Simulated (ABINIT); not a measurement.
# KF (Pm-3m): G0W0 with ABINIT, start to end, part 2 of 3

Wanted: ground state, empty states, screening and self-energy for KF (Pm-3m).

ABINIT 10.8.3; LDA and many-body steps on it, plane waves. Known limits of the many-body steps: not at the basis limit; coarse k mesh.

So far. Step 2 (Ground state): The gap is indirect, with the least direct gap 0.05 eV higher.

### Step 3. Bands along the symmetry lines

Level of this step: DFT, LDA, plane waves, norm-conserving pseudopotentials (ABINIT).

Levels along a band path, at the cheap level, show where the edges lie and whether the meshes to come will hold them.

Contents of run.abi:

```
acell 3*1.0 Angstrom
rprim 
  3.258955000000 0.000000000000 0.000000000000
  0.000000000000 3.258955000000 0.000000000000
  0.000000000000 0.000000000000 3.258955000000
ntypat 2
znucl 19 9
natom 2
typat 1 2
xred 
  0.000000000000 0.000000000000 0.000000000000
  0.500000000000 0.500000000000 0.500000000000
pp_dirpath "pseudos"
pseudos "K.upf, F.upf"
ecut 36
iscf -2
irdden 1
kptopt 0
nkpt 50
kpt 
  0.00000000 0.00000000 0.00000000
  0.00000000 0.06250000 0.00000000
  0.00000000 0.12500000 0.00000000
  0.00000000 0.18750000 0.00000000
  0.00000000 0.25000000 0.00000000
  0.00000000 0.31250000 0.00000000
  0.00000000 0.37500000 0.00000000
  0.00000000 0.43750000 0.00000000
  0.00000000 0.50000000 0.00000000
  0.06250000 0.50000000 0.00000000
  0.12500000 0.50000000 0.00000000
  0.18750000 0.50000000 0.00000000
  0.25000000 0.50000000 0.00000000
  0.31250000 0.50000000 0.00000000
  0.37500000 0.50000000 0.00000000
  0.43750000 0.50000000 0.00000000
  0.50000000 0.50000000 0.00000000
  0.43750000 0.43750000 0.00000000
  0.37500000 0.37500000 0.00000000
  0.31250000 0.31250000 0.00000000
  0.25000000 0.25000000 0.00000000
  0.18750000 0.18750000 0.00000000
  0.12500000 0.12500000 0.00000000
  0.06250000 0.06250000 0.00000000
  0.00000000 0.00000000 0.00000000
  0.06250000 0.06250000 0.06250000
  0.12500000 0.12500000 0.12500000
  0.18750000 0.18750000 0.18750000
  0.25000000 0.25000000 0.25000000
  0.31250000 0.31250000 0.31250000
  0.37500000 0.37500000 0.37500000
  0.43750000 0.43750000 0.43750000
  0.50000000 0.50000000 0.50000000
  0.43750000 0.50000000 0.43750000
  0.37500000 0.50000000 0.37500000
  0.31250000 0.50000000 0.31250000
  0.25000000 0.50000000 0.25000000
  0.18750000 0.50000000 0.18750000
  0.12500000 0.50000000 0.12500000
  0.06250000 0.50000000 0.06250000
  0.00000000 0.50000000 0.00000000
  0.50000000 0.50000000 0.50000000
  0.50000000 0.50000000 0.43750000
  0.50000000 0.50000000 0.37500000
  0.50000000 0.50000000 0.31250000
  0.50000000 0.50000000 0.25000000
  0.50000000 0.50000000 0.18750000
  0.50000000 0.50000000 0.12500000
  0.50000000 0.50000000 0.06250000
  0.50000000 0.50000000 0.00000000
istwfk *1
nband 15
nbdbuf 2
tolwfr 1e-08
nstep 40
prtwf 0
prtvol 0
indata_prefix "in"
outdata_prefix "out"
tmpdata_prefix "tmp"
```

On the command line:

```console
$ OMP_NUM_THREADS=1 mpirun -n 4 abinit run.abi > log
```

Numbers of over 12 decimals in the logs are rounded to 6 here.

The log of the run:

```text
.Version 10.8.3 of ABINIT. v10.8.2 released Aug 2026.

 Symmetries : space group Pm -3 m (#221); Bravais cP (primitive cubic)
[... echo of the input left out ...]
== DATASET  1 ==================================================================
-   mpi_nproc: 4, omp_nthreads: 1 (-1 if OMP is not activated)

--- !DatasetInfo
iteration_state: {dtset: 1, }
dimensions: {natom: 2, nkpt: 50, mband: 15, nsppol: 1, nspinor: 1, nspden: 1, mpw: 2469, }
cutoff_energies: {ecut:  36.0, pawecutdg:  -1.0, }
electrons: {nelect:   1.60000000E+01, charge:   0.00000000E+00, occopt:   1.00000000E+00, tsmear:   1.00000000E-02, }

 Real(R)+Recip(G) space primitive vectors, cartesian coordinates (Bohr,Bohr^-1):
 R(1)=  6.1585324  0.0000000  0.0000000  G(1)=  0.1623763  0.0000000  0.0000000
 R(2)=  0.0000000  6.1585324  0.0000000  G(2)=  0.0000000  0.1623763  0.0000000
 R(3)=  0.0000000  0.0000000  6.1585324  G(3)=  0.0000000  0.0000000  0.1623763
 Unit cell volume ucvol=  2.3357787E+02 bohr^3
 Angles (23,13,12)=  9.00000000E+01  9.00000000E+01  9.00000000E+01 degrees

 getcut: wavevector=  0.0000  0.0000  0.0000  ngfft=  36  36  36
         ecut(hartree)=     36.000   => boxcut(ratio)=   2.16426

--- Pseudopotential description ------------------------------------------------
- K Generated using ONCVPSP code by D. R. Hamann
- 19.00000   9.00000  180309                  znucl, zion, pspdat
12 -1012 2 -1 2170                            pspcod,pspxc,lmax,lloc,mmax
     nproj     2     2     2
  pspatm : epsatm=    8.21740868
         --- l  ekb(1:nproj) -->
             0   10.940065    0.829722
             1    4.437415    0.568178
             2   -3.386874   -1.066382
 pspatm: atomic psp has been read  and splines computed

- F Generated using ONCVPSP code by D. R. Hamann
-  9.00000   7.00000  201202                  znucl, zion, pspdat
12 -1012 2 -1 824                             pspcod,pspxc,lmax,lloc,mmax
     nproj     2     2     1
  pspatm : epsatm=    4.94580260
         --- l  ekb(1:nproj) -->
[...]
2   -2.364936
 pspatm: atomic psp has been read  and splines computed

--------------------------------------------------------------------------------

================================================================================
 prteigrs : about to open file out_EIG
 Non-SCF case, kpt    1 (  0.00000  0.00000  0.00000), residuals and eigenvalues=
  3.00E-09  3.39E-09  3.11E-09  5.07E-09  6.63E-09  3.56E-09  3.82E-09  8.62E-09
  8.69E-09  3.30E-09  8.30E-09  5.03E-09  5.12E-09  3.55E-09  1.34E-04
 -9.4696E-01 -6.4940E-01 -3.2977E-01 -3.2977E-01 -3.2977E-01  2.6363E-02
  2.6363E-02  2.6363E-02  2.4640E-01  3.2642E-01  3.2642E-01  5.3178E-01
[...]
Non-SCF case, kpt    2 (  0.00000  0.06250  0.00000), residuals and eigenvalues=
  5.17E-09  4.69E-09  4.66E-09  2.40E-09  3.44E-09  7.17E-09  2.98E-09  4.47E-09
[...]
5.23E-09  6.18E-09  1.72E-09  3.30E-09  5.07E-09  7.80E-09  5.59E-09  5.64E-09
  7.75E-09  4.18E-09  3.50E-09  3.08E-09  3.11E-09  7.01E-09  2.73E-04
[...]
Non-SCF case, kpt   49 (  0.50000  0.50000  0.06250), residuals and eigenvalues=
[...]
Non-SCF case, kpt   50 (  0.50000  0.50000  0.00000), residuals and eigenvalues=
[...]
-9.3794E-01 -6.4594E-01 -3.5989E-01 -3.5989E-01 -3.2227E-01  5.3615E-03
  5.3615E-03  2.8224E-02  3.3296E-01  3.5008E-01  4.6014E-01  4.6014E-01
[...]
--- !ResultsGS
iteration_state: {dtset: 1, }
comment   : Summary of ground state results
lattice_vectors:
- [  6.1585324,   0.0000000,   0.0000000, ]
- [  0.0000000,   6.1585324,   0.0000000, ]
- [  0.0000000,   0.0000000,   6.1585324, ]
lattice_lengths: [   6.15853,    6.15853,    6.15853, ]
lattice_angles: [ 90.000,  90.000,  90.000, ] # degrees, (23, 13, 12)
lattice_volume:   2.3357787E+02
convergence: {deltae:  0.000E+00, res2:  0.000E+00, residm:  9.968E-09, diffor:  0.000E+00, }
etotal    :  -5.46080978E+01
entropy   :   0.00000000E+00
fermie    :   2.82244235E-02
cartesian_stress_tensor: null
pressure_GPa: null
xred      :
- [  0.0000E+00,   0.0000E+00,   0.0000E+00,  K]
- [  5.0000E-01,   5.0000E-01,   5.0000E-01,  F]
cartesian_forces: null
force_length_stats: {min: null, max: null, mean: null, }

 Integrated electronic density in atomic spheres:
 ------------------------------------------------
 Atom  Sphere_radius  Integrated_density
[...]
================================================================================

 ----iterations are completed or convergence reached----

 Mean square residual over all n,k,spin=   51.771E-10; max=  99.685E-10
 reduced coordinates (array xred) for    2 atoms
       0.000000000000      0.000000000000      0.000000000000
       0.500000000000      0.500000000000      0.500000000000

 cartesian coordinates (angstrom) at end:
    1      0.000000     0.000000     0.000000
    2      1.629477     1.629477     1.629477
 length scales=  1.889726125908  1.889726125908  1.889726125908 bohr
              =  1.000000000000  1.000000000000  1.000000000000 angstroms
 prteigrs : about to open file out_EIG
 Eigenvalues (hartree) for nkpt=  50  k points:
 kpt#   1, nband= 15, wtk=  1.00000, kpt=  0.0000  0.0000  0.0000 (reduced coord)
[...]
kpt#   2, nband= 15, wtk=  1.00000, kpt=  0.0000  0.0625  0.0000 (reduced coord)
[...]
kpt#   3, nband= 15, wtk=  1.00000, kpt=  0.0000  0.1250  0.0000 (reduced coord)
[...]
kpt#  49, nband= 15, wtk=  1.00000, kpt=  0.5000  0.5000  0.0625 (reduced coord)
  -0.93780   -0.64583   -0.35960   -0.35960   -0.32349    0.00475    0.00475    0.02648
   0.33582    0.35494    0.45649    0.45649    0.53997    0.53997    0.58572
 kpt#  50, nband= 15, wtk=  1.00000, kpt=  0.5000  0.5000  0.0000 (reduced coord)
  -0.93794   -0.64594   -0.35989   -0.35989   -0.32227    0.00536    0.00536    0.02822
   0.33296    0.35008    0.46014    0.46014    0.53702    0.53702    0.58551

== END DATASET(S) ==============================================================
================================================================================

 -outvars: echo values of variables after computation  --------
            nband          15
             nkpt          50
          spgroup         221
 [... the other variables as echoed above ...]

 Calculation completed.
```

Elapsed: 8.9 s, on 4 MPI ranks of Arm Neoverse V1, shared host; peak memory 0.26 GiB.

This step gave:

```yaml
gap: 5.937 eV
k_of_the_valence_top: 0.5, 0.5, 0
k_of_the_conduction_bottom: 0, 0, 0
least_direct_gap: 5.988 eV
```

The gap is 5.937 eV, as in the run before at this level.

The electronic bands at the labelled points (eV, zero at the top of the highest filled band; v1 is the highest filled band, c1 the lowest empty one):

| point | v4 | v3 | v2 | v1 | c1 | c2 | c3 | c4 |
| --- | --- | --- | --- | --- | --- | --- | --- | --- |
| Γ | -9.74 | -0.05 | -0.05 | -0.05 | 5.94 | 8.11 | 8.11 | 13.70 |
| halfway | -9.68 | -0.72 | -0.11 | -0.11 | 7.39 | 8.57 | 9.35 | 12.91 |
| X | -9.62 | -1.27 | -0.17 | -0.17 | 9.11 | 9.15 | 10.56 | 12.30 |
| halfway | -9.58 | -0.93 | -0.41 | -0.08 | 8.96 | 9.24 | 10.84 | 12.03 |
| M | -9.54 | -0.62 | -0.62 | 0.00 | 8.29 | 8.76 | 11.75 | 11.75 |
| halfway | -9.63 | -0.72 | -0.38 | -0.10 | 8.16 | 9.20 | 10.24 | 11.93 |
| Γ | -9.74 | -0.05 | -0.05 | -0.05 | 5.94 | 8.11 | 8.11 | 13.70 |
| halfway | -10.05 | -0.53 | -0.50 | -0.50 | 9.14 | 10.44 | 10.44 | 11.66 |
| R | -10.35 | -1.07 | -1.07 | -1.07 | 10.28 | 10.28 | 10.28 | 14.77 |
| halfway | -10.00 | -0.87 | -0.63 | -0.34 | 9.54 | 10.76 | 10.82 | 10.84 |
| X | -9.62 | -1.27 | -0.17 | -0.17 | 9.11 | 9.15 | 10.56 | 12.30 |
| jump to R | -10.35 | -1.07 | -1.07 | -1.07 | 10.28 | 10.28 | 10.28 | 14.77 |
| halfway | -9.96 | -0.84 | -0.84 | -0.58 | 9.29 | 10.72 | 10.84 | 10.84 |
| M | -9.54 | -0.62 | -0.62 | 0.00 | 8.29 | 8.76 | 11.75 | 11.75 |

The electronic bands as a text plot (rows in eV, shown from -8.0 to 11.6 only):

```
   11.2 |           +      +              +       ++++       +++
   10.4 |     ++++++        ++          ++ +++++++++++  ++++++
    9.6 |   ++   ++++      ++++       ++  +++    ++++++++   ++++
    8.7 | ++++++++++++++++++  ++     +  ++               +    +++
    7.9 |++  +         +    ++  +++++ ++
    7.1 |  ++                 ++     +
    6.3 |++                     +++++
    5.5 |
    4.7 |
    3.8 |
    3.0 |
    2.2 |
    1.4 |
    0.6 |
   -0.2 |**********************************       ********   ****
   -1.1 |   **********  ******            **********************
   -1.9 |
   -2.7 |
   -3.5 |
   -4.3 |
   -5.1 |
   -6.0 |
   -6.8 |
   -7.6 |
         Γ      X      M          Γ            R        X|R     M
```

### Step 4. Empty states on the mesh, 4×4×4 mesh, 31 bands

The sums over transitions need many empty states on a uniform mesh; this step solves for them.

Contents of run.abi:

```
acell 3*1.0 Angstrom
rprim 
  3.258955000000 0.000000000000 0.000000000000
  0.000000000000 3.258955000000 0.000000000000
  0.000000000000 0.000000000000 3.258955000000
ntypat 2
znucl 19 9
natom 2
typat 1 2
xred 
  0.000000000000 0.000000000000 0.000000000000
  0.500000000000 0.500000000000 0.500000000000
pp_dirpath "pseudos"
pseudos "K.upf, F.upf"
ecut 36
ngkpt 4 4 4
nshiftk 1
shiftk 0 0 0
kptopt 1
chksymbreak 0
iscf -2
irdden 1
istwfk *1
nband 31
nbdbuf 4
tolwfr 1e-09
nstep 60
prtvol 0
indata_prefix "in"
outdata_prefix "out"
tmpdata_prefix "tmp"
```

The log of the run:

```text
.Version 10.8.3 of ABINIT. v10.8.2 released Aug 2026.

 Symmetries : space group Pm -3 m (#221); Bravais cP (primitive cubic)
[... echo of the input left out ...]
== DATASET  1 ==================================================================
-   mpi_nproc: 4, omp_nthreads: 1 (-1 if OMP is not activated)

--- !DatasetInfo
iteration_state: {dtset: 1, }
dimensions: {natom: 2, nkpt: 10, mband: 31, nsppol: 1, nspinor: 1, nspden: 1, mpw: 2469, }
cutoff_energies: {ecut:  36.0, pawecutdg:  -1.0, }
electrons: {nelect:   1.60000000E+01, charge:   0.00000000E+00, occopt:   1.00000000E+00, tsmear:   1.00000000E-02, }

 Real(R)+Recip(G) space primitive vectors, cartesian coordinates (Bohr,Bohr^-1):
 R(1)=  6.1585324  0.0000000  0.0000000  G(1)=  0.1623763  0.0000000  0.0000000
 R(2)=  0.0000000  6.1585324  0.0000000  G(2)=  0.0000000  0.1623763  0.0000000
 R(3)=  0.0000000  0.0000000  6.1585324  G(3)=  0.0000000  0.0000000  0.1623763
 Unit cell volume ucvol=  2.3357787E+02 bohr^3
 Angles (23,13,12)=  9.00000000E+01  9.00000000E+01  9.00000000E+01 degrees

 getcut: wavevector=  0.0000  0.0000  0.0000  ngfft=  36  36  36
         ecut(hartree)=     36.000   => boxcut(ratio)=   2.16426

--- Pseudopotential description ------------------------------------------------
- K Generated using ONCVPSP code by D. R. Hamann
- 19.00000   9.00000  180309                  znucl, zion, pspdat
12 -1012 2 -1 2170                            pspcod,pspxc,lmax,lloc,mmax
     nproj     2     2     2
  pspatm : epsatm=    8.21740868
         --- l  ekb(1:nproj) -->
             0   10.940065    0.829722
             1    4.437415    0.568178
             2   -3.386874   -1.066382
 pspatm: atomic psp has been read  and splines computed

- F Generated using ONCVPSP code by D. R. Hamann
-  9.00000   7.00000  201202                  znucl, zion, pspdat
12 -1012 2 -1 824                             pspcod,pspxc,lmax,lloc,mmax
     nproj     2     2     1
  pspatm : epsatm=    4.94580260
         --- l  ekb(1:nproj) -->
[...]
2   -2.364936
 pspatm: atomic psp has been read  and splines computed

--------------------------------------------------------------------------------

================================================================================
 prteigrs : about to open file out_EIG
 Non-SCF case, kpt    1 (  0.00000  0.00000  0.00000), residuals and eigenvalues=
  5.67E-10  3.46E-10  2.23E-10  3.96E-10  8.36E-10  1.80E-10  2.33E-10  4.49E-10
  2.27E-10  1.57E-10  3.16E-10  2.15E-10  5.63E-10  7.84E-10  1.58E-10  1.98E-10
  2.69E-10  2.56E-10  4.93E-10  2.14E-10  4.84E-10  7.47E-10  2.86E-10  1.94E-10
  2.85E-10  4.81E-10  7.86E-10  8.42E-09  2.92E-07  2.26E-10  9.49E-10
 -9.4696E-01 -6.4940E-01 -3.2977E-01 -3.2977E-01 -3.2977E-01  2.6363E-02
  2.6363E-02  2.6363E-02  2.4640E-01  3.2642E-01  3.2642E-01  5.3178E-01
  5.3178E-01  5.3178E-01  7.7859E-01  7.7859E-01  7.7859E-01  8.0516E-01
  8.0516E-01  9.7186E-01  9.7186E-01  9.7186E-01  1.1615E+00  1.1625E+00
  1.1625E+00  1.1625E+00  1.2272E+00  1.2272E+00  1.3781E+00  1.4752E+00
  1.4752E+00
 prteigrs : prtvol=0 or 1, do not print more k-points.

--- !ResultsGS
iteration_state: {dtset: 1, }
comment   : Summary of ground state results
lattice_vectors:
- [  6.1585324,   0.0000000,   0.0000000, ]
- [  0.0000000,   6.1585324,   0.0000000, ]
- [  0.0000000,   0.0000000,   6.1585324, ]
lattice_lengths: [   6.15853,    6.15853,    6.15853, ]
lattice_angles: [ 90.000,  90.000,  90.000, ] # degrees, (23, 13, 12)
lattice_volume:   2.3357787E+02
convergence: {deltae:  0.000E+00, res2:  0.000E+00, residm:  9.919E-10, diffor:  0.000E+00, }
etotal    :  -5.46080978E+01
entropy   :   0.00000000E+00
fermie    :   2.82244235E-02
cartesian_stress_tensor: null
pressure_GPa: null
xred      :
- [  0.0000E+00,   0.0000E+00,   0.0000E+00,  K]
- [  5.0000E-01,   5.0000E-01,   5.0000E-01,  F]
cartesian_forces: null
force_length_stats: {min: null, max: null, mean: null, }

 Integrated electronic density in atomic spheres:
 ------------------------------------------------
 Atom  Sphere_radius  Integrated_density
[...]
================================================================================

 ----iterations are completed or convergence reached----

 Mean square residual over all n,k,spin=   44.122E-11; max=  99.192E-11
 reduced coordinates (array xred) for    2 atoms
       0.000000000000      0.000000000000      0.000000000000
       0.500000000000      0.500000000000      0.500000000000

 cartesian coordinates (angstrom) at end:
    1      0.000000     0.000000     0.000000
    2      1.629477     1.629477     1.629477
 length scales=  1.889726125908  1.889726125908  1.889726125908 bohr
              =  1.000000000000  1.000000000000  1.000000000000 angstroms
 prteigrs : about to open file out_EIG
 Eigenvalues (hartree) for nkpt=  10  k points:
 kpt#   1, nband= 31, wtk=  0.01563, kpt=  0.0000  0.0000  0.0000 (reduced coord)
  -0.94696   -0.64940   -0.32977   -0.32977   -0.32977    0.02636    0.02636    0.02636
   0.24640    0.32642    0.32642    0.53178    0.53178    0.53178    0.77859    0.77859
   0.77859    0.80516    0.80516    0.97186    0.97186    0.97186    1.16148    1.16254
   1.16254    1.16254    1.22717    1.22717    1.37807    1.47519    1.47519
 prteigrs : prtvol=0 or 1, do not print more k-points.

== END DATASET(S) ==============================================================
================================================================================

 -outvars: echo values of variables after computation  --------
            nband          31
             nkpt          10
          spgroup         221
 [... the other variables as echoed above ...]

 Calculation completed.
```

Elapsed: 5.7 s, on 4 MPI ranks; peak memory 0.24 GiB.

This step gave:

```yaml
gap: 5.937 eV
k_of_the_valence_top: 0.5, 0.5, 0
k_of_the_conduction_bottom: 0, 0, 0
least_direct_gap: 5.988 eV
k_points_computed: 10
lowest_point_of_the_top_converged_band_above_the_valence_top: 32.63 eV
```

On this mesh the gap is 5.937 eV.

### Step 5. Screening, 4×4×4 mesh, 27 bands, screening to 87.1 eV

The RPA dielectric matrix is built and inverted for each q.

This step: RPA screening on LDA, plane waves, norm-conserving pseudopotentials.

run.abi, as its differences from that of step 4:

```diff
@@ -20,10 +20,11 @@
 chksymbreak 0
-iscf -2
-irdden 1
 istwfk *1
-nband 31
-nbdbuf 4
-tolwfr 1e-09
-nstep 60
-prtvol 0
+occopt 1
+irdwfk 1
+optdriver 3
+nband 27
+ecuteps 3.2
+inclvkb 2
+awtr 1
+symchi 1
 indata_prefix "in"
```

The log of the run:

```text
.Version 10.8.3 of ABINIT. v10.8.2 released Aug 2026.

 Symmetries : space group Pm -3 m (#221); Bravais cP (primitive cubic)
[... echo of the input left out ...]
== DATASET  1 ==================================================================
-   mpi_nproc: 4, omp_nthreads: 1 (-1 if OMP is not activated)

--- !DatasetInfo
iteration_state: {dtset: 1, }
dimensions: {natom: 2, nkpt: 10, mband: 27, nsppol: 1, nspinor: 1, nspden: 1, mpw: 2469, }
cutoff_energies: {ecut:  36.0, pawecutdg:  -1.0, }
electrons: {nelect:   1.60000000E+01, charge:   0.00000000E+00, occopt:   1.00000000E+00, tsmear:   1.00000000E-02, }

 SCREENING: Calculation of the susceptibility and dielectric matrices

 Based on a program developped by R.W. Godby, V. Olevano, G. Onida, and L. Reining.
 Incorporated in ABINIT by V. Olevano, G.-M. Rignanese, and M. Torrent.
.Using double precision arithmetic ; gwpc =  8

[... cell and pseudopotentials left out ...]
--------------------------------------------------------------------------------

 ==== K-mesh for the wavefunctions ====
 Number of points in the irreducible wedge :    10
[... list of points left out ...]
 Together with 48 symmetry operations and time-reversal symmetry
 yields    64 points in the full Brillouin Zone.

 ==== Q-mesh for the screening function ====
 Number of points in the irreducible wedge :    10
[... list of points left out ...]
 Together with 48 symmetry operations and time-reversal symmetry
 yields    64 points in the full Brillouin Zone.

 setmesh: FFT mesh size selected  =    24x   24x   24
          total number of points  =        13824

 vcoul_init : cutoff-mode = AUXILIARY_FUNCTION
 q-points for optical limit:   1
     1)      0.000010    0.000020    0.000030

- screening: taking advantage of time-reversal symmetry
- Maximum band index for partially occupied states nbvw = 8
- Remaining bands to be divided among processors   nbcw = 19
- Number of bands treated by each node ~4

 Number of electrons calculated from density =   16.0000; Expected =   16.0000
 average of density, n =  0.068500
 r_s =    1.5161
 omega_plasma =   25.2464 [eV]

 calculating chi0 at frequencies [eV] :
  1    0.000000E+00    0.000000E+00
  2    0.000000E+00    2.524642E+01

--------------------------------------------------------------------------------
  q-point number  1        q = ( 0.000000, 0.000000, 0.000000) [r.l.u.]
--------------------------------------------------------------------------------
[... chi0 elements left out ...]
 For q-point:  0.000010 0.000020 0.000030
  dielectric constant =   2.0838
  dielectric constant without local fields =   2.2758

  Average fulfillment of the sum rule on Im[epsilon] for q-point    1 :     31.08  [%]
[... wings left out ...]
  q-point number  2        q = ( 0.250000, 0.000000, 0.000000) [r.l.u.]
--------------------------------------------------------------------------------
[... chi0 elements left out ...]
  Average fulfillment of the sum rule on Im[epsilon] for q-point    2 :     51.37  [%]

 [... 8 further q-points ...]
```

Elapsed: 5.5 s, on 4 MPI ranks; peak memory 0.42 GiB.

This step gave:

| Quantity | Value |
| --- | --- |
| ε∞ with local fields, on this mesh, along the program's q direction | 2.084 |
| the same without local fields | 2.276 |
| plasma frequency | 25.25 eV |
| plane waves in the screening matrix | 81 |

Local fields lower ε∞ by 8 %. On a Γ-centred mesh this coarse the value itself is usually too large, while a short band sum pulls it down.

(Continued in part 3 of 3.)

[Paths, hosts, dates, memory and timing lines, banners, echoed tables and standing remarks are left out of the program output.]

[Logs are printed without paths, hosts, clocks, repeated set-up lines and the standing remarks that a program may print on its own settings, such as how far it seeks lower states.]

[Runs of the session that timed out or met a known fault of the program may be left out.]

[Hosts, paths, dates, database ids (printed as entryN), source tags and the programs' standing remarks are cut or masked in the printed files.]

[G0W0 gaps are taken among the corrected bands and points alone; a level outside them can change the order at an edge.]

[Where the unnamed code stands beside ABINIT at settings called matched, ABINIT's density can come from a denser mesh and the files from another edition; pairs whose starting gaps differed by over 0.03 eV were left out, so agreement reads better than it is.]
